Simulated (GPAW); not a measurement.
# Quasiparticle gap of AlP (F-43m) in GPAW

Wanted: ground state, empty states, screening and self-energy for AlP (F-43m).

Method: PBE and many-body steps on it, plane waves, in GPAW 26.7.0.

This is a report of a sequence of runs, with most program output left out.

### Step 1. Starting point

The structure is cubic, space group F-43m (No. 216). Conventional cell: a = 5.473 Å, b = 5.473 Å, c = 5.473 Å, α = 90.00°, β = 90.00°, γ = 90.00°. Nearest to Al lie 4 P at 2.37 Å. Nearest to P lie 4 Al at 2.37 Å. Farther neighbours are not listed.

The cell and positions are those that the Materials Project relaxed with its own functionals (PBE, PBE+U or r2SCAN), kept fixed.

### Step 2. Ground state

This step: GPAW 26.7.0; DFT, PBE, plane waves, PAW.

The ground-state density comes first.

run.py reads:

```python
import json
import numpy as np
from gpaw.mpi import world
from ase import Atoms
from gpaw import GPAW, PW, FermiDirac

atoms = Atoms(['Al', 'P'],
    cell=[[0.0000000000, 2.7364837130, 2.7364837130],
      [2.7364837130, 0.0000000000, 2.7364837130],
      [2.7364837130, 2.7364837130, 0.0000000000]],
    scaled_positions=[[0.0000000000, 0.0000000000, 0.0000000000],
      [0.7500000000, 0.7500000000, 0.7500000000]],
    pbc=(True, True, True))
calc = GPAW(mode=PW(450),
    xc='PBE',
    kpts={'size': (8, 8, 8), 'gamma': True},
    occupations=FermiDirac(0.001),
    nbands=-7,
    convergence={'density': 1e-6, 'bands': -3},
    maxiter=100,
    txt='gs.txt')
atoms.calc = calc
res = {'energy': atoms.get_potential_energy()}
kpts = calc.get_ibz_k_points()
res['kpts'] = kpts
res['eigenvalues'] = [calc.get_eigenvalues(kpt=k) for k in range(len(kpts))]
res['n_electrons'] = calc.get_number_of_electrons()
calc.write('gs.gpw')

if world.rank == 0:
    with open('result.json', 'w') as f:
        json.dump(res, f, default=lambda x: x.tolist())
```

On the command line:

```
> mpirun -n 8 gpaw python run.py
```

It took 4 s on 8 MPI ranks of Arm Neoverse V1, shared host; peak memory 1.1 GiB; 32 s of CPU time.

Numbers from this step:

```yaml
total_energy: -10.33 eV
gap: 1.591 eV
k_of_the_valence_top: 0, 0, 0
k_of_the_conduction_bottom: 0.5, 0.5, 0
least_direct_gap: 3.240 eV
```

The gap is indirect, with the least direct gap 1.65 eV higher.

### Step 3. Bands along the symmetry lines

Levels along a band path, at the cheap level, show where the edges lie and whether the meshes to come will hold them.

run.py reads:

```python
import json
import numpy as np
from gpaw.mpi import world
from gpaw import GPAW

path = [[0.000000, 0.000000, 0.000000],
    [-0.062500, -0.062500, 0.000000],
    [-0.125000, -0.125000, 0.000000],
    [-0.187500, -0.187500, 0.000000],
    [-0.250000, -0.250000, 0.000000],
    [-0.312500, -0.312500, 0.000000],
    [-0.375000, -0.375000, 0.000000],
    [-0.437500, -0.437500, 0.000000],
    [-0.500000, -0.500000, 0.000000],
    [-0.484375, -0.484375, 0.031250],
    [-0.468750, -0.468750, 0.062500],
    [-0.453125, -0.453125, 0.093750],
    [-0.437500, -0.437500, 0.125000],
    [-0.421875, -0.421875, 0.156250],
    [-0.406250, -0.406250, 0.187500],
    [-0.390625, -0.390625, 0.218750],
    [-0.375000, -0.375000, 0.250000],
    [-0.375000, 0.000000, 0.375000],
    [-0.328125, 0.000000, 0.328125],
    [-0.281250, 0.000000, 0.281250],
    [-0.234375, 0.000000, 0.234375],
    [-0.187500, 0.000000, 0.187500],
    [-0.140625, 0.000000, 0.140625],
    [-0.093750, 0.000000, 0.093750],
    [-0.046875, 0.000000, 0.046875],
    [0.000000, 0.000000, 0.000000],
    [0.000000, 0.000000, 0.062500],
    [0.000000, 0.000000, 0.125000],
    [0.000000, 0.000000, 0.187500],
    [0.000000, 0.000000, 0.250000],
    [0.000000, 0.000000, 0.312500],
    [0.000000, 0.000000, 0.375000],
    [0.000000, 0.000000, 0.437500],
    [0.000000, 0.000000, 0.500000],
    [-0.062500, -0.031250, 0.468750],
    [-0.125000, -0.062500, 0.437500],
    [-0.187500, -0.093750, 0.406250],
    [-0.250000, -0.125000, 0.375000],
    [-0.312500, -0.156250, 0.343750],
    [-0.375000, -0.187500, 0.312500],
    [-0.437500, -0.218750, 0.281250],
    [-0.500000, -0.250000, 0.250000],
    [-0.500000, -0.281250, 0.218750],
    [-0.500000, -0.312500, 0.187500],
    [-0.500000, -0.343750, 0.156250],
    [-0.500000, -0.375000, 0.125000],
    [-0.500000, -0.406250, 0.093750],
    [-0.500000, -0.437500, 0.062500],
    [-0.500000, -0.468750, 0.031250],
    [-0.500000, -0.500000, 0.000000]]
calc = GPAW('gs.gpw').fixed_density(kpts=path,
    symmetry='off',
    nbands=14,
    convergence={'bands': 10},
    txt='bands.txt')
res = {}
kpts = calc.get_ibz_k_points()
res['kpts'] = kpts
res['eigenvalues'] = [calc.get_eigenvalues(kpt=k) for k in range(len(kpts))]
res['n_electrons'] = calc.get_number_of_electrons()

if world.rank == 0:
    with open('result.json', 'w') as f:
        json.dump(res, f, default=lambda x: x.tolist())
```

On the command line:

```
> mpirun -n 8 gpaw python run.py
```

It took 3.9 s on 8 MPI ranks; peak memory 0.84 GiB.

Numbers from this step:

| Item | Value |
| --- | --- |
| gap | 1.591 eV |
| k of the valence top | 0, 0, 0 |
| k of the conduction bottom | -0.5, -0.5, 0 |
| least direct gap | 3.240 eV |

The gap is 1.591 eV, as in the run before at this level.

The electronic bands at the labelled points (eV, zero at the top of the highest filled band; v1 is the highest filled band, c1 the lowest empty one):

```tsv
point	v4	v3	v2	v1	c1	c2	c3	c4
Γ	-11.47	0.00	0.00	0.00	3.24	4.55	4.55	4.55
halfway	-10.59	-2.89	-1.28	-1.28	2.86	4.07	7.05	7.05
X	-9.15	-5.28	-2.09	-2.09	1.59	2.47	11.01	11.01
halfway	-9.14	-5.20	-2.66	-2.00	1.96	3.20	9.92	10.25
U	-9.18	-5.00	-3.39	-1.72	2.44	5.10	8.43	8.70
jump to K	-9.18	-5.00	-3.39	-1.72	2.44	5.10	8.43	8.70
halfway	-10.51	-3.42	-1.93	-0.42	4.27	5.25	5.48	6.17
Γ	-11.47	0.00	0.00	0.00	3.24	4.55	4.55	4.55
halfway	-10.81	-3.16	-0.44	-0.44	3.30	5.13	5.13	6.89
L	-9.80	-5.50	-0.76	-0.76	2.79	4.81	4.81	8.26
halfway	-9.49	-5.14	-2.58	-1.47	3.94	4.52	6.86	7.68
W	-9.10	-4.90	-3.15	-2.79	4.32	5.90	6.14	6.36
halfway	-9.13	-5.12	-2.63	-2.48	2.66	3.58	8.62	8.98
X	-9.15	-5.28	-2.09	-2.09	1.59	2.47	11.01	11.01
```

### Step 4. Empty states on the mesh, 6×6×6 mesh, 225 bands

The sums over transitions need many empty states on a uniform mesh; this step solves for them.

run.py reads:

```python
import json
import numpy as np
from gpaw.mpi import world
from gpaw import GPAW

calc = GPAW('gs.gpw').fixed_density(kpts={'size': (6, 6, 6), 'gamma': True},
    parallel={'domain': 1, 'band': 1},
    txt='nscf.txt')
calc.diagonalize_full_hamiltonian(nbands=225)
calc.write('full.gpw', mode='all')
res = {}
kpts = calc.get_ibz_k_points()
res['kpts'] = kpts
res['eigenvalues'] = [calc.get_eigenvalues(kpt=k) for k in range(len(kpts))]
res['n_electrons'] = calc.get_number_of_electrons()

if world.rank == 0:
    with open('result.json', 'w') as f:
        json.dump(res, f, default=lambda x: x.tolist())
```

On the command line:

```
> mpirun -n 8 gpaw python run.py
```

It took 5.7 s on 8 MPI ranks; peak memory 1.5 GiB.

This step gave:

```
gap                                                           : 1.591 eV
k of the valence top                                          : 0, 0, 0
k of the conduction bottom                                    : 0.5, 0.5, 0
least direct gap                                              : 3.240 eV
k points computed                                             : 16
lowest point of the top converged band, above the valence top : 164.4780 eV
```

On this mesh the gap is 1.591 eV.

### Step 5. Screening and self-energy, 6×6×6 mesh, 215 bands, screening to 175 eV

Now the one-shot GW correction: screening in the RPA, then the self-energy of the levels asked for.

This step: G0W0 on PBE, plane waves, PAW.

run.py reads:

```python
import json
import numpy as np
from gpaw.mpi import world
from gpaw.response.g0w0 import G0W0

gw = G0W0('full.gpw',
    filename='gw',
    kpts=[0, 12],
    bands=(2, 6),
    ecut=175,
    nbands=215,
    integrate_gamma='WS',
    ppa=True)
gw.calculate()
res = {mode: {k: v for k, v in r.items() if k != 'sigma_eskwn'}
       for mode, r in gw.all_results.items()}

if world.rank == 0:
    with open('result.json', 'w') as f:
        json.dump(res, f, default=lambda x: x.tolist())
```

On the command line:

```
> mpirun -n 8 gpaw python run.py
```

Elapsed: 99 s, on 8 MPI ranks; peak memory 2.3 GiB.

This step gave:

```yaml
g0w0_gap_on_the_points_computed: 2.338 eV
least_direct_g0w0_gap_on_the_computed_points: 4.179 eV
z_at_the_valence_top: 0.7724
z_at_the_conduction_bottom: 0.8002
starting_gap_on_the_mesh: 1.591 eV
k_of_the_valence_top: 0, 0, 0
k_of_the_conduction_bottom: 0.5, 0.5, 0
```

The gap on the mesh goes from 1.59 eV to 2.34 eV, a correction of +0.75 eV.

Limits: finite bands, cutoff and mesh. v1 is the top filled band, c1 the lowest empty one. Levels before and after the correction, in eV, zero at the valence-band top of each column:

```tsv
	conduction bottom	valence top
Kohn-Sham	1.59	0.00
G0W0	2.34	0.00
```

```tsv
	level	energy (eV)
Kohn-Sham	Γ v2-v1	0.000
Kohn-Sham	Γ c1	3.240
Kohn-Sham	Γ c2	4.548
Kohn-Sham	(0.5 0.5 0) v2-v1	-2.090
Kohn-Sham	(0.5 0.5 0) c1	1.591
Kohn-Sham	(0.5 0.5 0) c2	2.470
G0W0	Γ v2-v1	0.000
G0W0	Γ c1	4.179
G0W0	Γ c2	5.575
G0W0	(0.5 0.5 0) v2-v1	-2.214
G0W0	(0.5 0.5 0) c1	2.338
G0W0	(0.5 0.5 0) c2	3.362
```

### Step 6. Where the time went

Times are wall times on 8 MPI ranks of Arm Neoverse V1, shared host, good to a factor of about two.

```tsv
step	time	share	memory (GiB)
ground state	4 s	4 %	1.1
bands along the symmetry lines	3.9 s	3 %	0.84
empty states on the mesh	5.7 s	5 %	1.5
screening and self-energy	99 s	88 %	2.3
```

### Step 7. What came out

| Property | Result |
| --- | --- |
| PBE gap | 1.59 eV, indirect |
| G0W0 gap on the mesh | 2.34 eV |
| GW settings | 6×6×6 mesh, 215 bands, screening to 175 eV, Godby-Needs plasmon pole |
| known limits | not at the basis limit |

**Reading.** G0W0 moves the gap on the mesh from 1.59 eV to 2.34 eV (+0.75 eV), with Z of 0.77 and 0.80 at the edges. Only 2 of the mesh's irreducible points were corrected, so a valley elsewhere could overtake. The dearest step here is «screening and self-energy». Bands and cutoff are finite, so the gap is not at the basis limit. The miss can reach some tenths of an eV and take either sign; the mesh is an error of its own. These stock PAW sets were not made for GW. In the G0W0 run levels were corrected at 2 k points alone, so a gap called «on the mesh» is the least over those, and an edge elsewhere would be missed.

[Paths, hosts, dates, memory and timing lines, banners, echoed tables and standing remarks are left out of the program output.]

[Logs are printed without paths, hosts, clocks, repeated set-up lines and the standing remarks that a program may print on its own settings, such as how far it seeks lower states.]

[Runs of the session that timed out or met a known fault of the program may be left out.]

[Hosts, paths, dates, database ids (printed as entryN), source tags and the programs' standing remarks are cut or masked in the printed files.]
